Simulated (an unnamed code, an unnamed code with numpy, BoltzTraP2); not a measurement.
# Band extrema and thermoelectric coefficients of NaCoO2, part 2 of 2

Wanted: the gap, valleys, effective masses and constant-relaxation-time transport of NaCoO2.

unnamed code; DFT PBEsol, scalar-relativistic, plane waves, PAW.

So far, gap on the ground-state mesh (eV): step 2 (a first look on a coarse mesh) 0.731; step 3 (rough relaxation) 1.00; step 4 (relaxing the structure) 0.907; step 5 (tight relaxation) 0.906; step 6 (bands over the whole zone) 0.907.

### Step 10. Boltzmann transport at constant relaxation time

The bands are interpolated by star functions and summed on a fine mesh. With rigid bands and one relaxation time τ, the Seebeck coefficient is free of τ and the conductivities scale with it.

This step: DFT PBEsol, scalar-relativistic, plane waves, PAW (unnamed code with numpy post-processing).

This step gave:

```
hole density-of-states mass at 300 K     : 13.6 m_e, all valleys
electron density-of-states mass at 300 K : 3.63 m_e, all valleys; rough where light
gap used                                 : 0.89 eV
```

Rigid bands, constant relaxation time; rows that the mesh does not resolve are left out; y agrees with x. Transport, by row, the first 40 of 48 rows:

| T (K) | doping (cm^-3, + holes) | mu - E_VBM (eV) | S x (uV/K) | S z (uV/K) | sigma/tau x (1/(Ω m s)) | sigma/tau z (1/(Ω m s)) | kappa_e/tau x (W/(m K s)) | kappa_e/tau z (W/(m K s)) | S² sigma/tau x (W/(m K² s)) | S² sigma/tau z (W/(m K² s)) | R_H, B along z (cm³/C) | Lorenz number (1e-8 V²/K²) | conductivity mass (m_e) | minority/majority carriers | mean S with tau ~ 1/DOS (uV/K) |
| --- | --- | --- | --- | --- | --- | --- | --- | --- | --- | --- | --- | --- | --- | --- | --- |
| 300 | -1.00e21 | 0.9787 | -103.7 | -101 | 2.70e19 | 1.71e19 | 1.70e14 | 1.07e14 | 2.90e11 | 1.74e11 | -0.00527 | 2.11 | 1.19 | 4.60e-17 | -59.3 |
| 300 | -3.00e20 | 0.9185 | -181.3 | -178.4 | 8.60e18 | 5.57e18 | 5.04e13 | 3.20e13 | 2.83e11 | 1.77e11 | -0.0178 | 1.94 | 1.11 | 1.60e-15 | -131.7 |
| 300 | -1.00e20 | 0.8807 | -266.6 | -263.9 | 2.92e18 | 1.90e18 | 1.65e13 | 1.05e13 | 2.08e11 | 1.33e11 | -0.0537 | 1.87 | 1.09 | 2.00e-14 | -214.2 |
| 300 | -3.00e19 | 0.8461 | -366.9 | -364.2 | 8.84e17 | 5.77e17 | 4.90e12 | 3.13e12 | 1.19e11 | 7.65e10 | -0.179 | 1.84 | 1.08 | 2.60e-13 | -313.1 |
| 300 | -1.00e19 | 0.8167 | -460.5 | -457.8 | 2.95e17 | 1.93e17 | 1.63e12 | 1.04e12 | 6.26e10 | 4.04e10 | -0.538 | 1.83 | 1.08 | 2.40e-12 | -406.3 |
| 300 | -3.00e18 | 0.7852 | -563.9 | -561.2 | 8.86e16 | 5.79e16 | 4.89e11 | 3.12e11 | 2.82e10 | 1.82e10 | -1.79 | 1.83 | 1.08 | 2.70e-11 | -509.5 |
| 300 | -1.00e18 | 0.7567 | -658.5 | -655.8 | 2.96e16 | 1.93e16 | 1.63e11 | 1.04e11 | 1.28e10 | 8.30e9 | -5.38 | 1.83 | 1.08 | 2.40e-10 | -604 |
| 300 | -1.00e17 | 0.6972 | -856.8 | -854.2 | 2.96e15 | 1.93e15 | 1.63e10 | 1.04e10 | 2.17e9 | 1.41e9 | -53.8 | 1.83 | 1.08 | 2.40e-8 | -802.4 |
| 300 | 1.00e17 | 0.244 | 991.7 | 987 | 5.58e14 | 9.13e14 | 2.53e9 | 3.57e9 | 5.48e8 | 8.89e8 | 28.7 | 1.42 | 4.17 | 2.40e-8 | 967.3 |
| 300 | 1.00e18 | 0.1845 | 793.3 | 788.6 | 5.58e15 | 9.13e15 | 2.53e10 | 3.57e10 | 3.51e9 | 5.68e9 | 2.87 | 1.42 | 4.17 | 2.40e-10 | 768.9 |
| 300 | 3.00e18 | 0.1561 | 698.6 | 693.9 | 1.67e16 | 2.74e16 | 7.59e10 | 1.07e11 | 8.16e9 | 1.32e10 | 0.956 | 1.42 | 4.17 | 2.70e-11 | 674.2 |
| 300 | 1.00e19 | 0.1249 | 594.9 | 590.2 | 5.57e16 | 9.12e16 | 2.53e11 | 3.57e11 | 1.97e10 | 3.18e10 | 0.287 | 1.42 | 4.17 | 2.40e-12 | 570.5 |
| 300 | 3.00e19 | 0.0963 | 500.3 | 495.5 | 1.67e17 | 2.74e17 | 7.60e11 | 1.07e12 | 4.18e10 | 6.72e10 | 0.0957 | 1.42 | 4.17 | 2.70e-13 | 475.8 |
| 300 | 1.00e20 | 0.0646 | 396.7 | 391.8 | 5.56e17 | 9.09e17 | 2.55e12 | 3.58e12 | 8.74e10 | 1.40e11 | 0.0288 | 1.43 | 4.18 | 2.40e-14 | 372.1 |
| 300 | 3.00e20 | 0.0344 | 302.7 | 297.4 | 1.66e18 | 2.71e18 | 7.74e12 | 1.08e13 | 1.52e11 | 2.39e11 | 0.00969 | 1.46 | 4.21 | 2.40e-15 | 277.5 |
| 300 | 1.00e21 | -0.003 | 201.6 | 194.8 | 5.38e18 | 8.77e18 | 2.69e13 | 3.71e13 | 2.19e11 | 3.33e11 | 0.00301 | 1.55 | 4.33 | 1.70e-16 | 174.2 |
| 600 | -1.00e21 | 0.9481 | -176.3 | -170.7 | 2.40e19 | 1.50e19 | 2.67e14 | 1.54e14 | 7.46e11 | 4.36e11 | -0.0051 | 1.82 | 1.34 | 3.70e-8 | -114.6 |
| 600 | -3.00e20 | 0.8674 | -268.7 | -263.5 | 7.60e18 | 4.79e18 | 8.12e13 | 4.78e13 | 5.48e11 | 3.33e11 | -0.0174 | 1.75 | 1.27 | 5.90e-7 | -206 |
| 600 | -1.00e20 | 0.8049 | -359.8 | -354.7 | 2.57e18 | 1.63e18 | 2.71e13 | 1.61e13 | 3.33e11 | 2.05e11 | -0.0525 | 1.73 | 1.25 | 6.00e-6 | -296.7 |
| 600 | -3.00e19 | 0.7406 | -462.2 | -457.2 | 7.76e17 | 4.92e17 | 8.16e12 | 4.85e12 | 1.66e11 | 1.03e11 | -0.175 | 1.73 | 1.24 | 6.90e-5 | -398.9 |
| 600 | -1.00e19 | 0.6832 | -556.3 | -551 | 2.59e17 | 1.64e17 | 2.77e12 | 1.69e12 | 8.02e10 | 5.00e10 | -0.526 | 1.77 | 1.24 | 6.30e-4 | -493 |
| 600 | -3.00e18 | 0.6211 | -657.5 | -649.8 | 7.84e16 | 4.98e16 | 1.01e12 | 7.48e11 | 3.39e10 | 2.10e10 | -1.74 | 2.23 | 1.24 | 0.0069 | -595.6 |
| 600 | -1.00e18 | 0.5668 | -732.8 | -706.7 | 2.77e16 | 1.78e16 | 8.13e11 | 9.04e11 | 1.49e10 | 8.89e9 | -4.88 | 5.76 | - | 0.056 | -681.8 |
| 600 | -1.00e17 | 0.5026 | -671.6 | -480.1 | 8.81e15 | 6.31e15 | 1.74e12 | 2.12e12 | 3.97e9 | 1.45e9 | -13.8 | 39 | - | 0.67 | -740 |
| 600 | 1.00e17 | 0.4822 | -525.9 | -226.6 | 6.64e15 | 5.29e15 | 2.25e12 | 2.51e12 | 1.84e9 | 2.72e8 | -16.1 | 62.9 | - | 0.67 | -713.9 |
| 600 | 1.00e18 | 0.4179 | 392.6 | 606.5 | 6.03e15 | 7.54e15 | 2.46e12 | 1.77e12 | 9.30e8 | 2.77e9 | -4.05 | 56.8 | - | 0.056 | -139 |
| 600 | 3.00e18 | 0.3638 | 704.3 | 721.6 | 1.33e16 | 1.91e16 | 1.20e12 | 7.78e11 | 6.62e9 | 9.92e9 | 0.599 | 11.6 | 5.58 | 0.0069 | 503.3 |
| 600 | 1.00e19 | 0.3018 | 669.7 | 648.5 | 4.26e16 | 6.21e16 | 6.84e11 | 5.13e11 | 1.91e10 | 2.61e10 | 0.318 | 2.13 | 5.75 | 6.30e-4 | 603.4 |
| 600 | 3.00e19 | 0.2449 | 581.5 | 556.6 | 1.27e17 | 1.86e17 | 1.14e12 | 9.77e11 | 4.30e10 | 5.75e10 | 0.11 | 1.23 | 5.77 | 7.00e-5 | 529.6 |
| 600 | 1.00e20 | 0.1823 | 478.7 | 453.2 | 4.22e17 | 6.16e17 | 3.45e12 | 3.04e12 | 9.68e10 | 1.27e11 | 0.0333 | 1.13 | 5.79 | 6.20e-6 | 428.2 |
| 600 | 3.00e20 | 0.1244 | 384.6 | 358.7 | 1.26e18 | 1.83e18 | 1.02e13 | 9.00e12 | 1.86e11 | 2.35e11 | 0.0111 | 1.13 | 5.83 | 6.80e-7 | 333.7 |
| 600 | 1.00e21 | 0.0584 | 282.8 | 255.3 | 4.10e18 | 5.88e18 | 3.38e13 | 2.93e13 | 3.28e11 | 3.84e11 | 0.00337 | 1.15 | 6 | 5.70e-8 | 229.8 |
| 900 | -1.00e21 | 0.8969 | -227.6 | -214.4 | 2.05e19 | 1.24e19 | 3.06e14 | 1.46e14 | 1.06e12 | 5.68e11 | -0.00491 | 1.58 | 1.58 | 6.40e-5 | -157.7 |
| 900 | -3.00e20 | 0.7911 | -324.7 | -312.6 | 6.45e18 | 3.93e18 | 9.55e13 | 4.76e13 | 6.80e11 | 3.84e11 | -0.0168 | 1.57 | 1.51 | 8.40e-4 | -255.1 |
| 900 | -1.00e20 | 0.7027 | -415.5 | -402.4 | 2.20e18 | 1.34e18 | 3.60e13 | 2.05e13 | 3.79e11 | 2.18e11 | -0.0504 | 1.79 | 1.49 | 0.0078 | -346.9 |
| 900 | -3.00e19 | 0.6135 | -499 | -473.4 | 7.18e17 | 4.44e17 | 2.34e13 | 2.00e13 | 1.79e11 | 9.96e10 | -0.154 | 3.94 | - | 0.076 | -440.1 |
| 900 | -1.00e19 | 0.5548 | -513.6 | -445.4 | 3.52e17 | 2.26e17 | 3.17e13 | 3.18e13 | 9.28e10 | 4.48e10 | -0.301 | 11.4 | - | 0.35 | -490.3 |
| 900 | -3.00e18 | 0.5265 | -481.8 | -369.1 | 2.57e17 | 1.73e17 | 4.01e13 | 4.02e13 | 5.97e10 | 2.35e10 | -0.389 | 19.5 | - | 0.72 | -502.3 |
| 900 | -1.00e18 | 0.5179 | -463.3 | -333.9 | 2.36e17 | 1.62e17 | 4.31e13 | 4.28e13 | 5.06e10 | 1.80e10 | -0.414 | 22.7 | - | 0.89 | -502.8 |
| 900 | -1.00e17 | 0.514 | -453.3 | -316 | 2.27e17 | 1.57e17 | 4.46e13 | 4.39e13 | 4.66e10 | 1.57e10 | -0.424 | 24.2 | - | 0.99 | -502.4 |

Mean of the diagonal. Table of Seebeck coefficient by p-type doping:

| p-type doping (cm^-3) | 300 K (μV/K) | 600 K (μV/K) | 900 K (μV/K) |
| --- | --- | --- | --- |
| 1.0e17 | 990 | -426 | -404 |
| 1.0e18 | 792 | 464 | -390 |
| 3.0e18 | 697 | 710 | -355 |
| 1.0e19 | 593 | 663 | -198 |
| 3.0e19 | 499 | 573 | 207 |
| 1.0e20 | 395 | 470 | 455 |
| 3.0e20 | 301 | 376 | 413 |
| 1.0e21 | 199 | 274 | 316 |

The density of states has structure finer than the step of the table below, so its rows give means over 0.1 eV, whole bins alone (the curve runs from -1.5 to 2.38 eV). Peaks (eV: height): -0.92: 11.1, -0.42: 11.8, -0.22: 14.7, 1.58: 10.5, 1.86: 5.95.

Density of states against energy, zero at the valence-band maximum; means over each step:

| energy (eV) | density of states (states/eV/cell) |
| --- | --- |
| -1.3 | 0 |
| -1.2 | 0.409 |
| -1.1 | 2.49 |
| -1.0 | 4.79 |
| -0.9 | 8.25 |
| -0.8 | 5.15 |
| -0.7 | 0.919 |
| -0.6 | 1.61 |
| -0.5 | 7.34 |
| -0.4 | 7.57 |
| -0.3 | 5.99 |
| -0.2 | 11.5 |
| -0.1 | 3.04 |
| 0.0 | 0.950 |
| 0.1 | 0 |
| 0.2 | 0 |
| 0.3 | 0 |
| 0.4 | 0 |
| 0.5 | 0 |
| 0.6 | 0 |
| 0.7 | 0 |
| 0.8 | 0 |
| 0.9 | 0.178 |
| 1.0 | 0.702 |
| 1.1 | 1.34 |
| 1.2 | 2.01 |
| 1.3 | 4.15 |
| 1.4 | 4.84 |
| 1.5 | 5.76 |
| 1.6 | 7.20 |
| 1.7 | 3.13 |
| 1.8 | 3.81 |
| 1.9 | 4.63 |
| 2.0 | 1.88 |
| 2.1 | 0.372 |
| 2.2 | 0 |

The hot, lightly doped rows show conduction by both carriers. Its onset is set by the gap, which a semilocal level does not get right.

Settings: bands on 18×18×10 points, 1868 star functions (5 a point), sums on 105×105×48; no shift of the gap.

The thermal density-of-states mass of electrons, 3.6 mₑ, agrees with 3.4 mₑ from the curvature and the valley count.

### Step 11. BoltzTraP2

BoltzTraP2 reads the same dense bands, as an independent check.

This step: DFT PBEsol, scalar-relativistic, plane waves, PAW; rigid bands, constant relaxation time (BoltzTraP2 26.3.1).

Started as:

```bash
$ btp2 -vv -n 2 interpolate -m 5 -e -0.1 -E 0.1 boltztrap.boltztrap
$ btp2 -vv -n 2 integrate interpolation.bt2 250:800:250
```

It took 5.4 s on 2 threads of Intel Xeon Platinum 8488C (Sapphire Rapids), shared host; peak memory 0.56 GiB; 5.9 s of CPU time.

Resolved: 1.6 or more steps of the interpolation mesh to the thermal or Fermi wavevector, and some 400 points in the thermal shell; interpolated between the rows of .condtens and .halltens to the stated doping; y agrees with x. Transport, by row:

| T (K) | doping (cm^-3, + holes) | mu - E_VBM (eV) | S x (uV/K) | S z (uV/K) | sigma/tau x (1/(Ω m s)) | sigma/tau z (1/(Ω m s)) | kappa_e/tau x (W/(m K s)) | kappa_e/tau z (W/(m K s)) | R_H xyz, B along z (cm³/C) | resolved by the mesh |
| --- | --- | --- | --- | --- | --- | --- | --- | --- | --- | --- |
| 250 | -1.00e21 | 0.9818 | -87.8 | -86.9 | 2.74e19 | 1.73e19 | 1.46e14 | 9.36e13 | -0.00527 | no |
| 250 | -3.00e20 | 0.9237 | -159.5 | -156 | 8.66e18 | 5.62e18 | 4.36e13 | 2.82e13 | -0.018 | no |
| 250 | -1.00e20 | 0.8894 | -242.1 | -238.5 | 2.96e18 | 1.95e18 | 1.41e13 | 9.06e12 | -0.0543 | no |
| 250 | -3.00e19 | 0.8596 | -341.2 | -338.4 | 8.98e17 | 5.92e17 | 4.17e12 | 2.65e12 | -0.181 | no |
| 250 | -1.00e19 | 0.8348 | -434.6 | -432.1 | 3.00e17 | 1.98e17 | 1.38e12 | 8.77e11 | -0.544 | no |
| 250 | -1.00e18 | 0.7847 | -632.4 | -630.1 | 3.01e16 | 1.98e16 | 1.37e11 | 8.71e10 | -5.44 | no |
| 250 | 1.00e18 | 0.1489 | 773.5 | 773.7 | 5.80e15 | 9.43e15 | 2.15e10 | 3.22e10 | 2.76 | yes |
| 250 | 1.00e19 | 0.0992 | 575.2 | 575.4 | 5.79e16 | 9.43e16 | 2.17e11 | 3.23e11 | 0.276 | yes |
| 250 | 3.00e19 | 0.0754 | 480.6 | 480.7 | 1.74e17 | 2.83e17 | 6.51e11 | 9.70e11 | 0.0922 | yes |
| 250 | 1.00e20 | 0.0488 | 377.1 | 377.1 | 5.78e17 | 9.40e17 | 2.18e12 | 3.25e12 | 0.0278 | yes |
| 250 | 3.00e20 | 0.0232 | 283.2 | 282.8 | 1.72e18 | 2.81e18 | 6.64e12 | 9.85e12 | 0.00935 | yes |
| 250 | 1.00e21 | -0.0096 | 182.3 | 180.5 | 5.58e18 | 9.15e18 | 2.33e13 | 3.40e13 | 0.00292 | yes |
| 500 | -1.00e21 | 0.9608 | -155.2 | -151.2 | 2.50e19 | 1.57e19 | 2.42e14 | 1.46e14 | -0.00517 | no |
| 500 | -3.00e20 | 0.8874 | -244.3 | -240.1 | 7.93e18 | 5.04e18 | 7.33e13 | 4.49e13 | -0.0176 | yes |
| 500 | -1.00e20 | 0.8333 | -334.2 | -329.9 | 2.69e18 | 1.72e18 | 2.44e13 | 1.50e13 | -0.0533 | yes |
| 500 | -3.00e19 | 0.779 | -436.2 | -431.9 | 8.11e17 | 5.20e17 | 7.31e12 | 4.50e12 | -0.178 | yes |
| 500 | -1.00e19 | 0.731 | -530.3 | -526 | 2.71e17 | 1.74e17 | 2.43e12 | 1.50e12 | -0.534 | yes |
| 500 | -1.00e18 | 0.6315 | -728 | -723.2 | 2.71e16 | 1.74e16 | 2.53e11 | 1.67e11 | -5.33 | yes |
| 500 | 1.00e18 | 0.3383 | 838.9 | 828.4 | 4.74e15 | 7.21e15 | 1.00e11 | 7.72e10 | 2.92 | yes |
| 500 | 1.00e19 | 0.2391 | 654 | 635.6 | 4.71e16 | 7.18e16 | 3.41e11 | 3.52e11 | 0.316 | yes |
| 500 | 3.00e19 | 0.1916 | 559.5 | 541 | 1.41e17 | 2.15e17 | 1.01e12 | 1.05e12 | 0.105 | yes |
| 500 | 1.00e20 | 0.1393 | 456 | 437.3 | 4.69e17 | 7.15e17 | 3.36e12 | 3.48e12 | 0.0316 | yes |
| 500 | 3.00e20 | 0.0906 | 362 | 342.8 | 1.40e18 | 2.12e18 | 1.01e13 | 1.04e13 | 0.0106 | yes |
| 500 | 1.00e21 | 0.0342 | 260.6 | 239.6 | 4.54e18 | 6.84e18 | 3.36e13 | 3.42e13 | 0.00322 | yes |
| 750 | -1.00e21 | 0.925 | -204 | -194.9 | 2.23e19 | 1.37e19 | 2.93e14 | 1.55e14 | -0.00499 | yes |
| 750 | -3.00e20 | 0.8319 | -299.3 | -291 | 7.01e18 | 4.35e18 | 9.01e13 | 4.89e13 | -0.0171 | yes |
| 750 | -1.00e20 | 0.7563 | -391.2 | -383 | 2.37e18 | 1.48e18 | 3.05e13 | 1.68e13 | -0.0517 | yes |
| 750 | -3.00e19 | 0.6771 | -492.6 | -483.4 | 7.19e17 | 4.49e17 | 1.01e13 | 6.20e12 | -0.172 | yes |
| 750 | -1.00e19 | 0.6079 | -575.6 | -557.3 | 2.50e17 | 1.57e17 | 5.90e12 | 5.21e12 | -0.492 | yes |
| 750 | -1.00e18 | 0.5197 | -569.3 | -439.7 | 6.96e16 | 4.78e16 | 1.07e13 | 1.19e13 | -1.61 | no |
| 750 | 1.00e18 | 0.487 | -428.6 | -198.3 | 4.83e16 | 3.72e16 | 1.48e13 | 1.50e13 | -1.99 | yes |
| 750 | 1.00e19 | 0.3988 | 377.2 | 503.1 | 4.79e16 | 5.76e16 | 1.48e13 | 9.81e12 | -0.301 | yes |
| 750 | 3.00e19 | 0.3301 | 562.2 | 554 | 1.13e17 | 1.50e17 | 7.09e12 | 4.34e12 | 0.0836 | yes |
| 750 | 1.00e20 | 0.2522 | 501.3 | 470 | 3.65e17 | 4.92e17 | 5.29e12 | 3.39e12 | 0.0362 | yes |
| 750 | 3.00e20 | 0.1804 | 411 | 377.2 | 1.08e18 | 1.46e18 | 1.08e13 | 7.13e12 | 0.0124 | yes |
| 750 | 1.00e21 | 0.0995 | 309.1 | 273.7 | 3.54e18 | 4.70e18 | 3.39e13 | 2.20e13 | 0.00378 | yes |

### Step 12. Summary of results

| Quantity | Value |
| --- | --- |
| gap | 0.890 eV, indirect |
| valence-band maximum | k = (0, 0.19, 0.44) |
| conduction-band minimum | k = (0, 0.27, 0.33) |
| electron masses (mₑ) | 0.626, 1.3, 1.37 |
| electron valleys | 6 |
| hole masses (mₑ) | 1.75, 4.48, 12.3 |
| hole valleys | 6 |
| Seebeck coefficient at 300 K, n-type 1e19 cm⁻³ (x, y, z) | -460, -460, -458 µV/K |
| Seebeck coefficient at 300 K, p-type 1e19 cm⁻³ (x, y, z) | 595, 595, 590 µV/K |

NaCoO2 has an indirect gap of 0.89 eV at this level, from k = (0, 0.19, 0.44) to k = (0, 0.27, 0.33), with conductivity masses of 0.97 mₑ (from the curvature) for electrons and 3.4 mₑ for holes. The conduction valley is anisotropic: its heaviest mass is 2.2 times its lightest. At 1e20 cm⁻³ and 300 K the power factor over τ is larger for electrons, by a factor of 1.7; equal relaxation times are assumed, which favours heavy bands. At low doping and high temperature, carriers excited across this gap cut the Seebeck coefficient and raise the Lorenz number. Between 1e17 and 1e18 cm⁻³ the Seebeck coefficient of holes falls by 198 µV/K, the (k/e) ln 10 = 198 µV/K a decade of a non-degenerate gas. At 300 K and 1e18 cm⁻³ the holes give a Lorenz number of 1.42e-8 V²/K², against 1.86e-8 for one parabolic band: bands that are flat along one direction or narrow against kT pull it down (1.49e-8 in two dimensions). Holes this heavy tend to trap themselves as small polarons, for which band transport fails. Semilocal functionals usually give gaps that are too small, and light masses that are too light along with them. The run has no spin, although the cell holds d or f elements that can carry moments. A valley off the symmetry points is so flat that its masses mean little at room temperature. Heavy hole masses rest on level differences of a few meV, which the changing plane-wave count disturbs at this cutoff; they can be off by a quarter.

[Launcher and loader lines and one remark on files are left out of these logs.]

[Logs are printed without paths, hosts, clocks, repeated set-up lines and the standing remarks that a program may print on its own settings, such as how far it seeks lower states.]

[Hosts, paths, dates, database ids (printed as entryN), source tags and the programs' standing remarks are cut or masked in the printed files.]
